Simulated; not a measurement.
# The substitutional impurity Cd_Si in Si3N4 (P6_3/m) at charge −1, part 2 of 2

Wanted: the geometry of Cd_Si at charge −1 in Si3N4 (P6_3/m), and the states that it brings. We take a cell of 126 host atoms with 1 Si taken out and 1 Cd put in.

Plane-wave PAW DFT, PBEsol; relaxation and single points of a defect supercell at fixed charge in a uniform background.

So far: The structure; Geometry, PBEsol.

## (3) Single point on the relaxed structure

Level of this step: plane-wave PAW DFT, PBEsol; single point of a charged defect supercell on the structure relaxed with PBEsol; PAW set soft_1.

The relaxed structure is kept and the sampling changed to a 2×2×2 shifted mesh. This run also reports how far each state near the gap is spread, and the spin density at the nuclei.

The sampling is now a 2×2×2 shifted mesh.

Input file qm1_M1.point/input.yaml:

```yaml
crystal:
  checkpoint: "../qm1_M1.relax.run"
  host: checkpoint
total_charge: -1
basis:
  ecutwfc: 420
  xc_grid: 2
hamiltonian:
  xc: pbesol
  pseudopotentials: { kind: paw, paw: { folder: soft_1 }, xc_functional: pbe }
kpoints:
  mp_grid: { grid: [2, 2, 2], shift: [0.5, 0.5, 0.5] }
magnetization:
  spin_polarized: true
  initial_magnetization: 1
  spin_locking: { lock_magnetization: hard }
scf:
  occupations: { method: fermi_dirac, width: 0.01 }
  max_iter: 80
output:
  forces: true
  eigenvalues: true
  charged_corrections:
    epsilon: [4.29, 4.29, 4.37]
    static_epsilon: [8.29, 8.29, 8.25]
    defect_position: [0.352834, 0.473222, 0.583333]
  eigenstates: { localisation: true }
  populations: true
  efg: {}
  band_densities: [{ bands: [v1, v1] }, { bands: [c1, c1] }]
  write_density: true
  write_potential: true
  volumetric_format: npy
checkpoint:
  read: "../qm1_M1.relax.run"
  write: "../qm1_M1.point.run"
  compress: false
  write_wavefunctions: false
  write_every: 100000
```

Run with:

```console
$ dft run input.yaml --threads 8 --pin off --max-ram 15073MiB --backend cpu --events-out ev --progress --plain --runs-dir out
```

Numbers of over 12 decimals in the logs are rounded to 6 here.

What it wrote:

```text
[...]
crystal.checkpoint: the structure is that of <dir>, a `relax` run, at its step 8: its result, under pbesol at a charge of -1 e; 126 atoms read, 0 with a starting moment; crystal.structure_sha256 for this input is
Cd: output.efg is read without spin–orbit coupling, which moves field gradients at and beside such atoms by some per cent and up to a factor of two; PAW files take it under magnetization.noncollinear and magnetization.spin_orbit
[...]
Crystal: 126 atoms, lattice volume = 1318.628 Å³
Basis set: ecut = 420 eV, 25805 PW (Γ), exchange–correlation on 180×180×120 points (8 copies of the dense FFT grid, shifted against one another)
Bands: 423, of which v1, the nominal top of the filled ones, is band 297 counted from 1 (296 counted from 0)
Symmetry: 1 space group operations
[...]
k-points: 4 of 8 (time reversal used)
[...]
Stability of the state it starts from, as read at its close in the collinear treatment: not read negative (Ritz values of 1 − χ₀K, real part plus size of imaginary part, from 0.95 to 1.2, by its mixing steps under no symmetry); [...]
Starting moments: Σ|m| = 1 μB on 126 of 126 sites; this step starts from the density that it was given
[...]
iter 1 solved again at ethr=5.79e-6 eV; its pass at ethr=3.10e-3 eV (dr2=3.43e-2 eV) is discarded
[...]
SCF iter  11: F=-68510.148139 eV  HF=-68510.148139 eV  |F-HF|=6.84e-10  |Δ(HF+E_count)|=   4.19e-9  Δρ=2.31e-7 (↑1.87e-7 ↓2.31e-7)  dr2=2.79e-9  dr2_m=5.95e-11  M=1.000 μB ∫|m|=1.068 μB  ethr=7.80e-12  ⟨swp⟩=7.2  Hψ=16038  notcnv=0
SCF 1 converged in 11 iterations: F = -68510.148139 eV  dr2 = 2.79e-9
[...]
SCF converged after 11 iterations
[...]
Magnetization: 1.0000 μB (297.0000 up, 296.0000 down)
Absolute magnetization: 1.0690 μB (∫|ρ↑−ρ↓|, with the PAW one-centre terms)
[...]
Per-site moments (μB) at R_I (Å): [(-7.236529957961102e-6, 0.710546), (0.000315494, 0.679612), (-3.8614800126098647e-7, 0.709642), [... 123 left out ...]
Free energy (F): -68510.148139 eV
[...]
Internal energy: -68510.142461 eV  (E = F + TS)
E sigma→0 (E₀):  -68510.145300 eV
Entropy (-TS):   -0.005678 eV (-0.045 meV/atom)
Fermi energy:    8.342438 (↑ 10.502327, ↓ 8.342433) eV
[...]
--- Forces (eV/Å), atoms counted from 1 ---
  atom   1  Si     0.01296034    -0.00059522     0.00093097
  atom   2  Si     0.02131574    -0.01385395    -0.00940993
  [... 41 atoms left out ...]
  atom  44  Cd    -0.00865441     0.00297255    -0.00810321
  [... 7 atoms left out ...]
  atom  52  Si     0.01520138     0.07377083     0.00447951
  [... 3 atoms left out ...]
  atom  56  Si    -0.05491434    -0.04317495     0.00190330
  [... 5 atoms left out ...]
  atom  62  N      0.01651960    -0.04363627     0.00794813
  [... 4 atoms left out ...]
  atom  67  N     -0.01742619    -0.03727010     0.00459856
  [... 3 atoms left out ...]
  atom  71  N      0.00139975     0.03977998     0.00881859
  [... 11 atoms left out ...]
  atom  83  N      0.00382944     0.01802827     0.00202583
  [... 2 atoms left out ...]
  atom  86  Si     0.01847895    -0.00074005    -0.00008171
  [... 26 atoms left out ...]
  atom 113  N      0.00679498     0.03621164    -0.00787531
  [... 13 atoms left out ...]
  max |Σ_I F_I| component: 7.36e-6 eV/Å
--- PAW observables at the nuclei: V_zz in 10²¹ V/m², potentials from the cell's mean, atoms counted from 1 ---
  [... 2 lines on atoms farther from the defect left out ...]
  atom   2  Si V_zz =    -2.567423   η = 0.5864   by run symmetry: allowed
            electrostatic potential = -1360.559941 V   contact ρ = 12820.491988 e/Å³   contact ρ_s (e/Å³): all electrons -0.045751, valence -0.044263
  [... 82 lines on atoms farther from the defect left out ...]
  atom  44  Cd V_zz =    -2.141852   η = 0.8805   by run symmetry: allowed
[...]
atom  52  Si V_zz =    -1.896217   η = 0.3735   by run symmetry: allowed
[...]
atom  56  Si V_zz =    -2.193101   η = 0.9008   by run symmetry: allowed
[...]
atom  62  N  V_zz =    -2.542876   η = 0.0711   by run symmetry: allowed
[...]
atom  67  N  V_zz =    -2.531033   η = 0.5864   by run symmetry: allowed
[...]
atom  71  N  V_zz =    -2.985943   η = 0.3415   by run symmetry: allowed
[...]
atom  83  N  V_zz =    -4.993277   η = 0.0325   by run symmetry: allowed
[...]
atom  86  Si V_zz =    -2.550459   η = 0.5899   by run symmetry: allowed
[...]
atom 113  N  V_zz =    -2.988293   η = 0.3421   by run symmetry: allowed
[...]
F Makov-Payne    = n/a  (the rows are of the electrons' constant alone; dft place-levels tells what screens the charge)
[...]
--- Band table (eV; the first three rows and the last of 8) ---
[...]
[... further k-points left out ...]
--- Löwdin populations: 126 sites ---
  site symbol       q [e]    m [muB]
     0     Si      2.6462    -0.0001
     1     Si      2.6863    -0.0021
  [... 41 atoms left out ...]
    43     Cd     18.4487     0.0240
  [... 7 atoms left out ...]
    51     Si      2.6633    -0.0024
  [... 3 atoms left out ...]
    55     Si      2.6683    -0.0053
  [... 5 atoms left out ...]
    61      N      5.9586     0.3077
  [... 4 atoms left out ...]
    66      N      6.0269     0.1189
  [... 3 atoms left out ...]
    70      N      6.0438     0.0728
  [... 11 atoms left out ...]
    82      N      5.9030     0.0002
  [... 2 atoms left out ...]
    85     Si      2.6864    -0.0021
  [... 26 atoms left out ...]
   112      N      6.0436     0.0732
  [... 13 atoms left out ...]
  spilling = 0.013986 (of n_electrons = 593.000000)
--- Band densities, each state counted as filled ---
  window                                       electrons  max residual (eV)  cut levels
  bands: [v1, v1]                    1.000000 + 1.000000             6.2e-8           0
  bands: [c1, c1]                    1.000000 + 1.000000             7.8e-5           0
```

It took 6.6 min on 8 threads of Arm Neoverse V1, shared host; peak memory 11 GiB.

Under PBEsol at a 2×2×2 shifted mesh the largest force component on this structure is 0.07 eV/Å.

States next to the filling edge at the first k-point, on the run's own zero (eigenstates.tsv). The participation number counts the atoms that a state is spread over, of 126; bands count from 0.

```csv
spin,band,energy (eV),occupation,participation,largest share on,share
down,290,7.813,1.00,45.3,N113,0.06
down,291,7.861,1.00,37.9,N64,0.09
down,292,7.981,1.00,43.3,N66,0.06
down,293,8.076,1.00,14.8,N71,0.17
down,294,8.241,1.00,11.2,N62,0.20
down,295,8.297,0.99,12.3,N67,0.21
down,296,8.360,0.15,8.7,N62,0.30
down,297,12.755,0.00,93.1,Si57,0.02
down,298,12.843,0.00,103.5,Si100,0.02
down,299,12.880,0.00,93.6,Si13,0.03
down,300,13.008,0.00,85.6,Si51,0.02
up,291,7.832,1.00,40.2,N64,0.07
up,292,7.938,1.00,44.9,N62,0.09
up,293,7.988,1.00,20.5,N62,0.14
up,294,8.049,1.00,21.4,N71,0.14
up,295,8.161,1.00,12.5,N62,0.18
up,296,8.194,1.00,13.4,N67,0.20
up,297,12.751,0.00,93.1,Si3,0.02
up,298,12.839,0.00,104.4,Si100,0.02
up,299,12.876,0.00,93.6,Si13,0.03
up,300,13.007,0.00,86.2,Si51,0.02
up,301,13.040,0.00,78.0,Si56,0.03
```

Löwdin populations of the atoms near the centre, and their excess over far atoms of the same element, which can also hold differences between inequivalent host sites (the log counts sites from 0):

```csv
atom,distance from the centre (Å),electrons,excess
Cd44,0.06,18.449,-
N67,2.01,6.027,0.118
N62,2.06,5.959,0.050
N113,2.06,6.044,0.135
N71,2.07,6.044,0.135
Si86,2.92,2.686,0.040
Si2,2.93,2.686,0.039
Si56,3.10,2.668,0.022
```

The largest moments in the atoms' spheres: N62 0.19, N67 0.07, N20 0.04, N104 0.04, N113 0.04, N71 0.04 μB.

Contact couplings A = (2/3) μ0 ge μB gN μN ρs / (2S h), for each element's most abundant magnetic isotope:

```csv
atom,isotope,distance from the centre (Å),contact spin density (e/Å³),A (MHz)
Cd44,111Cd,0.06,-0.696,98.2
Si56,29Si,3.10,-0.0910,12.0
Si52,29Si,3.12,-0.0868,11.4
N62,14N,2.06,0.137,6.5
Si2,29Si,2.93,-0.0458,6.0
Si86,29Si,2.92,-0.0456,6.0
Si91,29Si,3.13,-0.0354,4.7
Si49,29Si,3.13,-0.0351,4.6
Si47,29Si,3.16,-0.0253,3.3
Si89,29Si,3.16,-0.0253,3.3
```

Spin density in the ab plane at fractional z = 0.583, through the centre, with atoms of Si and Cd and N within 0.45 Å of it.

Values in units of 1e-2 e/Å³, 13 rows by 16 columns, each cell a mean:
```
 0.0  0.0  0.0  0.0  0.0  0.0  0.0  0.0  0.0  0.0  0.0  0.0  0.0  0.0  0.0  0.0
 0.0  0.0  0.0  0.0  0.0  0.0  0.0  0.0  0.0  0.0  0.0  0.0  0.0  0.0  0.1  0.0
 0.0  0.0  0.0  0.0  0.1  0.0  0.0  0.0  0.1  0.5  0.1  0.0  0.0  0.1  0.2  0.0
 0.0  0.0  0.0  0.0  0.0  0.0  0.0  0.2  0.7  0.1  0.0  0.0  0.0  0.1  0.1  0.0
 0.0  0.0  0.0  0.0  0.0  0.0  0.0  0.0  0.0  0.0  0.0  0.0  0.0  0.0  0.0  0.0
 0.0  0.0  0.0  0.3  0.3  0.0  0.0  0.0  0.0  0.0  0.0  0.0  0.0  0.0  0.0  0.0
 0.0  0.0  0.3  7.3  1.3  2.0  1.5  0.1  0.0  0.0  0.0  0.0  0.0  0.0  0.1  0.1
 0.0  0.4  6.3  2.0  0.0  0.5  0.2  0.0  0.0  0.0  0.0  0.0  0.0  0.3  0.4  0.0
 0.0  0.2  0.6  0.0  0.3  5.5  0.3 -0.1  0.0  0.0  0.0  0.0  0.0  0.0  0.0  0.1
 0.0  0.0  0.0 -0.2  0.7  2.9 -0.2  0.0  0.0  0.0  0.0  0.0  0.0  0.0  0.0  0.0
 0.0  0.0  0.0  0.0 -0.1  0.0  0.0  0.0  0.0  0.1  0.0  0.0  0.0  0.0  0.2  0.0
 0.0  0.0  0.0  0.2  0.0  0.0  0.0  0.0  0.1  0.1  0.0  0.0  0.0  0.1  0.5  0.2
 0.0  0.0  0.1  0.1  0.0  0.0  0.0  0.0  0.0  0.0  0.0  0.0  0.0  0.0  0.1  0.0
```
Columns run along a (13.2 Å), rows up along b (13.2 Å). Atoms in or near the plane, at fractional coordinates: Si at (0.02, 0.81), Cd at (0.36, 0.48), Si at (0.68, 0.14), Si at (0.19, 0.20), Si at (0.53, 0.88), Si at (0.86, 0.55), Si at (0.12, 0.65), Si at (0.46, 0.31), Si at (0.79, 0.98), N at (0.00, 0.67), N at (0.33, 0.31), N at (0.67, 0.00), N at (0.19, 0.45), N at (0.54, 0.12) and more.

Electrostatic potential energy in the ab plane at fractional z = 0.583, through the centre, with atoms of Si and Cd and N within 0.45 Å of it. With pseudopotentials it is smooth inside the atoms' cores, unlike the true potential.

Values in eV, 13 rows by 16 columns, each cell a mean:
```
 13  11  10  10  12  12  11  10  -3  -7 -15 -11 -18  -7  11  13
 -6  -4  10  12   8   8   9  -8 -16 -10  10   7   5  10   7   8
-16  -7  10 -12 -22  10  10  -1 -17 -12  12  12   9  -8 -30 -15
-16   2  -6  -9   7  13  13  10 -18  -1  13  12  11   4   5  -5
-20 -18 -18   5  13  14  13  12  10  11  13  13  12   9   3 -19
  5  -8   4  12  13   8   1   8  12  12  10  10   6 -14 -20   4
 12  11   3 -13   2 -18 -17   7   8 -17   3  11   0 -17 -11  10
 12  11 -12  -9   0 -11   2   8  -9 -13  12  13  11 -17 -22  11
 13  13  13  11   4 -21  -9 -16 -11  11  13  13  12   5   8  13
 11  11   1 -13 -10 -10 -12 -13   5  13  13  10   9  10  12  12
  9   6 -20 -14   6  12   9   9   5   0  -5 -18   1  12   2   0
 12   8  -6 -24   6  12  11   6 -27 -14 -20 -12   7   3 -29  -1
 13  13  -5  -8  11  13  12  11   9   8 -17 -15 -10 -15   6  13
```
Columns run along a (13.2 Å; values clipped at the 3rd and 97th percentile), rows up along b (13.2 Å). Atoms in or near the plane, at fractional coordinates: Si at (0.02, 0.81), Cd at (0.36, 0.48), Si at (0.68, 0.14), Si at (0.19, 0.20), Si at (0.53, 0.88), Si at (0.86, 0.55), Si at (0.12, 0.65), Si at (0.46, 0.31), Si at (0.79, 0.98), N at (0.00, 0.67), N at (0.33, 0.31), N at (0.67, 0.00), N at (0.19, 0.45), N at (0.54, 0.12) and more.

Valence density in the ab plane at fractional z = 0.583, through the centre, with atoms of Si and Cd and N within 0.45 Å of it. It is the smooth field of the valence electrons, not physical close to the nuclei.

Values in e/Å³, 13 rows by 16 columns, each cell a mean:
```
 0  0  0  0  0  0  0  0  0  1  2  1  0  0  0  0
 0  0  0  0  0  0  0  0  0  0  0  0  0  0  1  0
 0  0  0  2  2  0  0  0  2  2  0  0  0  1  3  1
 2  0  1  1  1  0  0  0  2  1  0  0  0  1  1  1
 2  0  0  0  0  0  0  0  0  0  0  0  0  0  0  2
 0  0  0  0  0  0  1  0  0  0  0  0  0  0  0  0
 0  0  1  2  1 11  8  0  1  2  1  0  0  1  1  0
 0  0  2  2  1  5  1  0  2  2  0  0  0  2  2  0
 0  0  0  0  1  2  1  0  0  0  0  0  0  1  0  0
 0  0  0  0  1  2  0  0  0  0  0  0  0  0  0  0
 0  0  0  0  0  0  0  0  1  1  0  0  0  0  1  1
 0  0  1  2  1  0  0  0  3  2  0  0  0  1  3  1
 0  0  1  1  0  0  0  0  0  0  2  2  0  1  0  0
```
Columns run along a (13.2 Å), rows up along b (13.2 Å). Atoms in or near the plane, at fractional coordinates: Si at (0.02, 0.81), Cd at (0.36, 0.48), Si at (0.68, 0.14), Si at (0.19, 0.20), Si at (0.53, 0.88), Si at (0.86, 0.55), Si at (0.12, 0.65), Si at (0.46, 0.31), Si at (0.79, 0.98), N at (0.00, 0.67), N at (0.33, 0.31), N at (0.67, 0.00), N at (0.19, 0.45), N at (0.54, 0.12) and more.

From the caveats of place-levels on the PBEsol run of this state at a 2×2×2 shifted mesh, each cut to its opening words:

- charge −1 (1 μB): it parts from the run at its places by a charge that spreads by about 2 Å along one vector (1.5 Å or more is wide), by the spins about the atoms, where the [...]
- charge −1 (1 μB): its displacements don't fall off away from the defect: farther atoms stand 0.03 Å off the host's places

## (4) Results

```yaml
charge: −1
total_moment: 1.00 μB, locked in the input
energy_gained_in_the_first_finished_relaxation_of_this_state_as_set_up: 10.46 eV, from the randomly displaced start
largest_displacement_from_the_ideal_sites: 0.33 Å
neighbours_of_cd44: N 2.03, N 2.04, N 2.07, N 2.07, Si 2.92, Si 2.93 Å
correction_by_place_levels_image_charge_and_alignment_pbesol: 0.08 eV
move_of_cd44_off_its_site: 0.06 Å
states_at_the_filling_edge: filled in part
largest_moment_in_an_atom_s_sphere: 0.19 μB on N62
```

In words: At charge −1 the cell relaxes by 10.46 eV from its start (a figure that depends in part on that start) in its first finished relaxation; after the last one (PBEsol) atoms stand up to 0.33 Å from the ideal sites. place-levels (PBEsol) holds charge −1 at 1 μB, and puts (0/−1) at 0.22 eV and (−1/−2) at 0.75 eV above the valence top, with a gap of 4.19 eV. The energy fell by 10.460 eV from the randomly displaced start; against the sites as typed, N113 ends farthest off, by 0.33 Å, once the mean shift is taken out. Against a neutral run at the same places, place-levels reads the difference in charge as wide (1.95 Å where it is widest against the cell, wide from 1.51 Å); the carrier so read can be that of either run. Under PBEsol at a 2×2×2 shifted mesh, some levels at the filling edge are filled in part, under a smearing of 0.01 eV. Keep in mind: the images are only 8.7 Å apart; PBEsol makes the gap too small and tends to spread out bound carriers; spin–orbit coupling, which can matter with heavy atoms, is left out.

[Logs are printed without paths, hosts, clocks, repeated set-up lines and the standing remarks that a program may print on its own settings, such as how far it seeks lower states.]

[Hosts, paths, dates, database ids (printed as entryN), source tags and the programs' standing remarks are cut or masked in the printed files.]

[A defect's name tells the site on which it was built; relaxed atoms can leave that site.]

[For some hosts the program warned that the k-mesh of the response run may be too coarse for force constants and the static dielectric constant; such warnings are not shown here.]
